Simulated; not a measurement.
# Phonons of NbH2 (Fm-3m) against volume, part 2 of 2

Wanted: mode Grüneisen parameters of NbH2 (Fm-3m).

DFT PBEsol, scalar-relativistic, plane waves, PAW.

So far, highest frequency on the path or at a solved wavevector (cm⁻¹): step 2 (the dispersion) 1402.

### Step 4. Phonons at the other volume, volume ratio 0.97

The phonons are repeated at this volume on the same k and q meshes.

Input file input.yaml:

```yaml
crystal:
  lattice:
    - [0.0, 2.2360772223, 2.2360772223]
    - [2.2360772223, 0.0, 2.2360772223]
    - [2.2360772223, 2.2360772223, 0.0]
  atoms:
    - { symbol: Nb, position: [0.0, 0.0, 0.0] }
    - { symbol: H, position: [0.25, 0.25, 0.25] }
    - { symbol: H, position: [0.75, 0.75, 0.75] }
kpoints:
  mp_grid: { grid: [16, 16, 16] }
hamiltonian:
  xc: pbesol
scf:
  occupations: { method: methfessel_paxton, width: 0.15 }
output:
  eigenvalues: true
phonons:
  method: dfpt
  qmesh: [4, 4, 4]
  temperatures: { t_max: 1000, t_step: 50 }
  qpath:
    path:
      - [[0.0, 0.0, 0.0], [0.5, 0.0, 0.5], [0.625, 0.25, 0.625]]
      - [[0.375, 0.375, 0.75], [0.0, 0.0, 0.0], [0.5, 0.5, 0.5], [0.5, 0.25, 0.75], [0.5, 0.0, 0.5]]
    npoints: 10
```

The run is started by

```bash
$ dft run input.yaml --threads 4 --pin off --max-ram 7168MiB --backend cpu --events-out ev --progress --plain --runs-dir out
```

Numbers of over 12 decimals in the logs are rounded to 6 here.

The log of the run:

```text
[...]
Crystal: 3 atoms, lattice volume = 22.361 Å³
Basis set: ecut = 420 eV, 411 PW (Γ), exchange–correlation on 48×48×48 points (8 copies of the dense FFT grid, shifted against one another)
Bands: 12, of which v1, the nominal top of the filled ones, is band 8 counted from 1 (7 counted from 0)
Symmetry: 48 space group operations
k-points: 145 of 4096
[...]
SCF iter   1: F=—  HF=-4527.692011 eV  |F-HF|=—  |Δ(HF+E_count)|=         —  Δρ=7.84e-3  dr2=8.17e-3  ethr=1.77e-3  ⟨swp⟩=5.0  Hψ=9204  notcnv=0
[...]
SCF iter   8: F=-4527.689695 eV  HF=-4527.689695 eV  |F-HF|=3.64e-12  |Δ(HF+E_count)|=  1.82e-12  S|Δr|=    0.00e0  Δρ=3.34e-8  dr2=6.91e-14  ethr=1.00e-12  ⟨swp⟩=5.6  Hψ=6607  notcnv=0
[...]
SCF 1 converged in 8 iterations: F = -4527.689695 eV  dr2 = 6.91e-14
[...]
NSCF: frozen V_eff on 145 k-points
[...]
SCF converged after 8 iterations
[...]
Free energy (F): -4527.689695 eV
[...]
Internal energy: -4527.690690 eV  (E = F + TS)
E sigma→0 (E₀):  -4527.689943 eV
Entropy (-TS):   0.000995 eV (0.332 meV/atom)
Fermi energy:    16.132575 eV
[...]
--- Band table (eV; the first three rows and the last of 145) ---
  k-point 0: bands = [... 4 lower, 5.1162, 14.6485, 14.6485, 14.6485, 14.9555, 17.4932, 17.4932, 28.7693]
  k-point 1: bands = [... 4 lower, 5.2319, 13.4998, 14.7080, 14.7080, 16.2468, 17.4399, 17.4399, 27.6015]
  k-point 2: bands = [... 4 lower, 5.5630, 12.3922, 14.8632, 14.8632, 17.3239, 17.3239, 17.7646, 26.3098]
  k-point 144: bands = [... 4 lower, 9.5112, 9.5112, 12.7035, 16.4616, 19.2709, 21.3867, 21.3867, 23.0918]
[...]
ASR residual: 1.032e-5 → 0.000e0 eV/Å²; symmetrization residual: 4.893e-7 eV/Å²
  ASR residual per site (eV/Å²): 1.03e-5 7.55e-6 7.55e-6
  Γ frequencies (cm⁻¹): 0.00 0.00 0.00 1163.36 1163.36 1163.36 1345.67 1345.67 1345.67
--- Phonons (arbitrary-q DFPT): 8 irreducible q on the 4×4×4 mesh ---
[...]
interpolated dispersion: 62 rows × 9 modes
[...]
```

Elapsed: 3.1 min, on 4 threads of Arm Neoverse V2, shared host; peak memory 2.6 GiB.

Numbers from this step:

```
sum-rule residual before enforcement                       : 1.03e-5 eV/Å²
highest frequency on the path or at a solved wavevector    : 1448 cm⁻¹
mean frequency                                             : 930.1 cm⁻¹
Debye temperature (second moment)                          : 2000 K
logarithmic mean frequency                                 : 651.3 cm⁻¹
highest optical mode at the zone centre (no LO-TO term)    : 1346 cm⁻¹
lowest optical zone-centre mode                            : 1163 cm⁻¹
lowest mode on the q mesh (acoustic modes at Γ apart)      : 94.59 cm⁻¹
zero-point energy per atom                                 : 173.0 meV
heat capacity at 300 K                                     : 9.11 J/(mol atoms K)
vibrational entropy at 300 K                               : 10.93 J/(mol atoms K)
edges of the widest gap between branches, on path and mesh : 242.7, 1159 cm⁻¹
```

Frequencies (cm⁻¹) solved at each irreducible wavevector; negative means imaginary. Frequencies by wavevector, by row:

```csv
q in reciprocal lattice units,star,mode 1,mode 2,mode 3,mode 4,mode 5,mode 6,mode 7,mode 8,mode 9
0 0 0,1,0,0,0,1163,1163,1163,1346,1346,1346
0 0 0.25,8,94.6,94.6,179.6,1184,1184,1272,1358,1365,1365
0 0 -0.5,4,146.8,146.8,219,1228,1228,1328,1357,1357,1365
0 0.25 0.25,6,121.2,121.2,200.9,1177,1177,1292,1346,1386,1386
0 0.25 -0.5,24,162.4,166.5,218.4,1247,1263,1275,1357,1358,1412
0 0.25 -0.25,12,133.4,152.3,217,1232,1243,1298,1338,1366,1390
0 -0.5 -0.5,3,176.5,176.5,242.7,1241,1319,1319,1341,1341,1422
0.25 -0.5 -0.25,6,160.2,211.2,211.2,1239,1308,1326,1326,1334,1448
```

The highest optical mode at the zone centre (no LO-TO term) is 1345.7 cm⁻¹, +47.1 cm⁻¹ against the base run.

### Step 5. Relaxing at another volume, volume ratio 1.03

The volume is scaled by 1.03 and held; symmetry leaves nothing to relax, so this is a single point. The modes can then be followed against volume.

input.yaml, the sections that differ from step 4:

```yaml
crystal:
  lattice:
    - [0.0, 2.2812626736, 2.2812626736]
    - [2.2812626736, 0.0, 2.2812626736]
    - [2.2812626736, 2.2812626736, 0.0]
  atoms:
    - { symbol: Nb, position: [0.0, 0.0, 0.0] }
    - { symbol: H, position: [0.25, 0.25, 0.25] }
    - { symbol: H, position: [0.75, 0.75, 0.75] }
output:
  forces: true
  stress: true
  eigenvalues: true
# kpoints, hamiltonian, scf: as in step 4
# phonons: removed
```

The log of the run:

```text
[...]
Crystal: 3 atoms, lattice volume = 23.744 Å³
Basis set: ecut = 420 eV, 459 PW (Γ), exchange–correlation on 48×48×48 points (8 copies of the dense FFT grid, shifted against one another)
Bands: 12, of which v1, the nominal top of the filled ones, is band 8 counted from 1 (7 counted from 0)
Symmetry: 48 space group operations
[...]
k-points: 145 of 4096
[...]
--- Band table (eV; the first three rows and the last of 145) ---
  k-point 0: bands = [... 4 lower, 4.3544, 13.6633, 13.6633, 13.6633, 13.9620, 16.2920, 16.2920, 27.3178]
  k-point 1: bands = [... 4 lower, 4.4620, 12.5723, 13.7185, 13.7185, 15.1833, 16.2449, 16.2449, 26.2597]
  k-point 2: bands = [... 4 lower, 4.7712, 11.5126, 13.8627, 13.8627, 16.1423, 16.1423, 16.6197, 25.0263]
  k-point 144: bands = [... 4 lower, 8.6449, 8.6449, 11.8499, 15.3449, 17.9080, 19.8926, 19.8926, 21.4595]
[key lines of the parts left out:]
SCF converged after 5 iterations
Free energy (F): -4527.690933 eV
Fermi energy:    15.045065 eV
P = ⅓ Tr σ = -5.3458 GPa (-53.458 kbar)
```

Wall time 0.61 s (4 threads); peak memory 0.32 GiB; 1.9 s of CPU time.

Numbers from this step:

```yaml
pressure: -5.346 GPa
volume_per_atom: 7.915 Å³
```

The run ends at a pressure of -5.35 GPa.

### Step 6. Phonons at the other volume, volume ratio 1.03

The phonons are repeated at this volume on the same k and q meshes.

input.yaml, the sections that differ from step 5:

```yaml
output:
  eigenvalues: true
phonons:
  method: dfpt
  qmesh: [4, 4, 4]
  temperatures: { t_max: 1000, t_step: 50 }
  qpath:
    path:
      - [[0.0, 0.0, 0.0], [0.5, 0.0, 0.5], [0.625, 0.25, 0.625]]
      - [[0.375, 0.375, 0.75], [0.0, 0.0, 0.0], [0.5, 0.5, 0.5], [0.5, 0.25, 0.75], [0.5, 0.0, 0.5]]
    npoints: 10
# crystal, kpoints, hamiltonian, scf: as in step 5
```

The log of the run:

```text
[...]
Crystal: 3 atoms, lattice volume = 23.744 Å³
Basis set: ecut = 420 eV, 459 PW (Γ), exchange–correlation on 48×48×48 points (8 copies of the dense FFT grid, shifted against one another)
Bands: 12, of which v1, the nominal top of the filled ones, is band 8 counted from 1 (7 counted from 0)
Symmetry: 48 space group operations
k-points: 145 of 4096
[...]
k-point 144: bands = [... 4 lower, 8.6449, 8.6449, 11.8499, 15.3449, 17.9079, 19.8925, 19.8925, 21.4595]
[...]
ASR residual: 3.500e-5 → 0.000e0 eV/Å²; symmetrization residual: 4.044e-7 eV/Å²
  ASR residual per site (eV/Å²): 3.50e-5 7.86e-6 7.86e-6
  Γ frequencies (cm⁻¹): 0.00 0.00 0.00 1060.67 1060.67 1060.67 1253.61 1253.61 1253.61
--- Phonons (arbitrary-q DFPT): 8 irreducible q on the 4×4×4 mesh ---
[...]
interpolated dispersion: 62 rows × 9 modes
[...]
[key lines of the parts left out:]
SCF converged after 8 iterations
Free energy (F): -4527.690933 eV
Fermi energy:    15.045027 eV
```

It took 3.1 min on 4 threads; peak memory 2.7 GiB.

This step gave:

```yaml
sum_rule_residual_before_enforcement: 3.50e-5 eV/Å²
highest_frequency_on_the_path_or_at_a_solved_wavevector: 1357 cm⁻¹
mean_frequency: 862.7 cm⁻¹
debye_temperature_second_moment: 1856 K
logarithmic_mean_frequency: 604.8 cm⁻¹
highest_optical_mode_at_the_zone_centre_no_lo_to_term: 1254 cm⁻¹
lowest_optical_zone_centre_mode: 1061 cm⁻¹
lowest_mode_on_the_q_mesh_acoustic_modes_at_gamma_apart: 92.08 cm⁻¹
zero_point_energy_per_atom: 160.4 meV
heat_capacity_at_300_k: 9.626 J/(mol atoms K)
vibrational_entropy_at_300_k: 11.60 J/(mol atoms K)
edges_of_the_widest_gap_between_branches_on_path_and_mesh: 214.1, 1058 cm⁻¹
```

Frequencies (cm⁻¹) solved at each irreducible wavevector; negative means imaginary. Frequencies by wavevector, by row:

| q in reciprocal lattice units | star | mode 1 | mode 2 | mode 3 | mode 4 | mode 5 | mode 6 | mode 7 | mode 8 | mode 9 |
| --- | --- | --- | --- | --- | --- | --- | --- | --- | --- | --- |
| 0 0 0 | 1 | 0 | 0 | 0 | 1061 | 1061 | 1061 | 1254 | 1254 | 1254 |
| 0 0 0.25 | 8 | 92.1 | 92.1 | 163.1 | 1084 | 1084 | 1177 | 1264 | 1273 | 1273 |
| 0 0 -0.5 | 4 | 140.4 | 140.4 | 191.1 | 1130 | 1130 | 1234 | 1262 | 1262 | 1270 |
| 0 0.25 0.25 | 6 | 115.1 | 115.1 | 182.7 | 1080 | 1080 | 1197 | 1250 | 1294 | 1294 |
| 0 0.25 -0.5 | 24 | 154 | 156.5 | 193.7 | 1154 | 1166 | 1178 | 1264 | 1265 | 1319 |
| 0 0.25 -0.25 | 12 | 130.7 | 140.1 | 194.8 | 1133 | 1148 | 1203 | 1245 | 1274 | 1296 |
| 0 -0.5 -0.5 | 3 | 165.3 | 165.3 | 214.1 | 1143 | 1220 | 1220 | 1250 | 1250 | 1331 |
| 0.25 -0.5 -0.25 | 6 | 154.1 | 190.1 | 190.1 | 1143 | 1208 | 1232 | 1232 | 1242 | 1357 |

The highest optical mode at the zone centre (no LO-TO term) is 1253.6 cm⁻¹, -44.9 cm⁻¹ against the base run.

### Step 7. Grüneisen parameters

The Grüneisen parameter of a mode is minus the logarithmic change of its frequency with volume, −d ln ω / d ln V; weighted by heat capacity it gives the expansion.

This step gave:

| Property | Result |
| --- | --- |
| bulk modulus | 192.7 GPa |

Phonon branches along the path, in cm⁻¹:

```
    point  branch 1  branch 2  branch 3  branch 4  branch 5  branch 6  branch 7  branch 8  branch 9
        Γ         0         0         0      1111      1111      1111      1298      1298      1298
  halfway       118       118       192      1128      1128      1243      1297      1339      1339
        X       171       171       228      1191      1269      1269      1295      1295      1376
  halfway       170       174       222      1193      1265      1269      1286      1296      1383
        U       167       184       203      1202      1250      1262      1270      1300      1391
jump to K       167       184       203      1202      1250      1262      1270      1300      1391
  halfway       104       113       195      1142      1163      1272      1276      1301      1341
        Γ         0         0         0      1111      1111      1111      1298      1298      1298
  halfway        93        93       171      1133      1133      1224      1310      1318      1318
        L       144       144       205      1178      1178      1280      1308      1308      1316
  halfway       152       170       200      1205      1213      1232      1299      1306      1364
        W       157       200       200      1190      1257      1278      1278      1287      1402
  halfway       164       182       217      1192      1262      1272      1288      1290      1389
        X       171       171       228      1191      1269      1269      1295      1295      1376
```

The same for volume x 0.97:

| point | branch 1 | branch 2 | branch 3 | branch 4 | branch 5 | branch 6 | branch 7 | branch 8 | branch 9 |
| --- | --- | --- | --- | --- | --- | --- | --- | --- | --- |
| Γ | 0 | 0 | 0 | 1163 | 1163 | 1163 | 1346 | 1346 | 1346 |
| X | 176 | 176 | 243 | 1241 | 1319 | 1319 | 1341 | 1341 | 1422 |
| U | 171 | 191 | 215 | 1252 | 1300 | 1308 | 1319 | 1347 | 1438 |
| K | 171 | 191 | 215 | 1252 | 1300 | 1308 | 1319 | 1347 | 1438 |
| Γ | 0 | 0 | 0 | 1163 | 1163 | 1163 | 1346 | 1346 | 1346 |
| L | 147 | 147 | 219 | 1228 | 1228 | 1328 | 1357 | 1357 | 1365 |
| W | 160 | 211 | 211 | 1239 | 1308 | 1326 | 1326 | 1334 | 1448 |
| X | 176 | 176 | 243 | 1241 | 1319 | 1319 | 1341 | 1341 | 1422 |

The same for volume x 1.03:

```
point  branch 1  branch 2  branch 3  branch 4  branch 5  branch 6  branch 7  branch 8  branch 9
    Γ         0         0         0      1061      1061      1061      1254      1254      1254
    X       165       165       214      1143      1220      1220      1250      1250      1331
    U       162       176       192      1154      1202      1217      1224      1255      1346
    K       162       176       192      1154      1202      1217      1224      1255      1346
    Γ         0         0         0      1061      1061      1061      1254      1254      1254
    L       140       140       191      1130      1130      1234      1262      1262      1270
    W       154       190       190      1143      1208      1232      1232      1242      1357
    X       165       165       214      1143      1220      1220      1250      1250      1331
```

The first set of phonon branches as a text plot (rows in cm⁻¹):

```
   1418 |                **                              *****
   1358 |    ************  *********                *****     ***
   1298 |****  *  ***********************************************
   1237 |    ********  ********* *          ***     ************
   1177 |  **   ***********  **** ***     **  ********* *********
   1116 |*******                **************
   1056 |
    996 |
    935 |
    875 |
    815 |
    754 |
    694 |
    634 |
    573 |
    513 |
    453 |
    392 |
    332 |
    272 |
    211 |      ******************            ********************
    151 |   *** **************** ***       ** *******************
     91 |  *****                *****    *****
     30 |***                        *******
         Γ           X  U|K            Γ         L        W     X
```

Mode Grueneisen parameter -dln(w)/dln(V), modes matched by rank; at Γ the acoustic branches take the value of a neighbouring point of the path. Mode grüneisen parameters along the path, in :

```
    point  branch 1  branch 2  branch 3  branch 4  branch 5  branch 6  branch 7  branch 8  branch 9
        Γ      0.00      0.00      1.31      1.54      1.54      1.54      1.18      1.18      1.18
  halfway      0.86      0.86      1.58      1.43      1.43      1.27      1.24      1.14      1.14
        X      1.09      1.09      2.09      1.38      1.29      1.29      1.17      1.17      1.11
  halfway      1.06      1.14      2.05      1.37      1.30      1.28      1.18      1.18      1.11
        U      0.92      1.38      1.94      1.35      1.32      1.20      1.25      1.19      1.10
jump to K      0.92      1.38      1.94      1.35      1.32      1.20      1.25      1.19      1.10
  halfway      0.11      0.94      1.69      1.45      1.40      1.23      1.21      1.17      1.16
        Γ     -0.08      0.28      1.29      1.54      1.54      1.54      1.18      1.18      1.18
  halfway      0.45      0.45      1.60      1.47      1.47      1.29      1.20      1.16      1.16
        L      0.74      0.74      2.27      1.37      1.37      1.22      1.20      1.20      1.20
  halfway      0.66      1.24      2.04      1.29      1.35      1.28      1.21      1.18      1.13
        W      0.65      1.75      1.75      1.34      1.32      1.23      1.23      1.19      1.09
  halfway      0.88      1.33      2.01      1.36      1.30      1.27      1.19      1.18      1.10
        X      1.09      1.09      2.09      1.38      1.29      1.29      1.17      1.17      1.11
```

The mode Grüneisen parameters as a text plot (rows in , shown from 0.0 to 2.1 only):

```
   2.07 |           ****                       *      *       ***
   1.98 |         **    ***                            *     *
   1.89 |                                     *         *   *
   1.81 |        *         * ***                         * *
   1.72 |       *           *   *            *           **
   1.64 |                   *               *              *
   1.55 |***   *           *     *  *******             *   *
   1.46 |  *****             ** *****    * ***
   1.38 |  **   *********** ***** ***     **  ********** ********
   1.29 |**  **** *************  *   *****  *       *************
   1.21 |******** ***********************************************
   1.12 |   ******************* ****      ****       ************
   1.03 |         **   **                                      *
   0.95 |       **       **     *                   *         *
   0.86 |      *                                   *         *
   0.78 |                  *                     **         *
   0.69 |    **                  *             ** **********
   0.60 |                   *                 *
   0.52 |   *                                *
   0.43 |                    **   **        *
   0.35 |                                  *
   0.26 |  *                   *     *** **
   0.17 |                           *   *
   0.09 |                       *****
         Γ           X  U|K            Γ         L        W     X
```

(dS/dlnV)/C_V. Table of thermodynamic Grueneisen parameter by temperature:

```csv
temperature (K),thermodynamic Grueneisen parameter
50,0.896
100,1.10
150,1.15
200,1.17
250,1.18
300,1.20
350,1.20
400,1.21
450,1.22
500,1.22
550,1.22
600,1.23
650,1.23
700,1.23
750,1.23
800,1.23
850,1.23
900,1.23
950,1.23
1000,1.23
```

Gamma C_V/(B V) at the static volume. Table of volume expansion by temperature:

| temperature (K) | volume expansion (1e-6/K) |
| --- | --- |
| 50 | 2.04 |
| 100 | 6.63 |
| 150 | 8.76 |
| 200 | 9.94 |
| 250 | 11.1 |
| 300 | 12.5 |
| 350 | 14.3 |
| 400 | 16.1 |
| 450 | 17.9 |
| 500 | 19.6 |
| 550 | 21.1 |
| 600 | 22.5 |
| 650 | 23.7 |
| 700 | 24.8 |
| 750 | 25.7 |
| 800 | 26.5 |
| 850 | 27.3 |
| 900 | 27.9 |
| 950 | 28.5 |
| 1000 | 29.0 |

### Step 8. Summary of results

* bulk modulus: 193 GPa
* thermodynamic Grüneisen parameter at 300 K: 1.195
* volume expansion at 300 K, estimated: 12.54 × 10⁻⁶ K⁻¹

What this shows: By this estimate the volume grows by 12.5 × 10⁻⁶ per kelvin at 300 K. The highest optical mode at Γ goes from 1346 to 1254 cm⁻¹ as the cell grows, a Grüneisen parameter of 1.18. Mode parameters on the path run from -0.08 to 2.3, with a median of 1.2. Branches are matched by rank, so values near crossings are rough. The expansion is the Grüneisen estimate at the static volume, with the static bulk modulus. With no gap, or one that is small against the smearing, the frequencies hang on the k mesh and the smearing, most of all near Kohn anomalies. The phonon runs are without spin polarisation, although the cell has an odd electron count.

[Logs are printed without paths, hosts, clocks, repeated set-up lines and the standing remarks that a program may print on its own settings, such as how far it seeks lower states.]

[Hosts, paths, dates, database ids (printed as entryN), source tags and the programs' standing remarks are cut or masked in the printed files.]
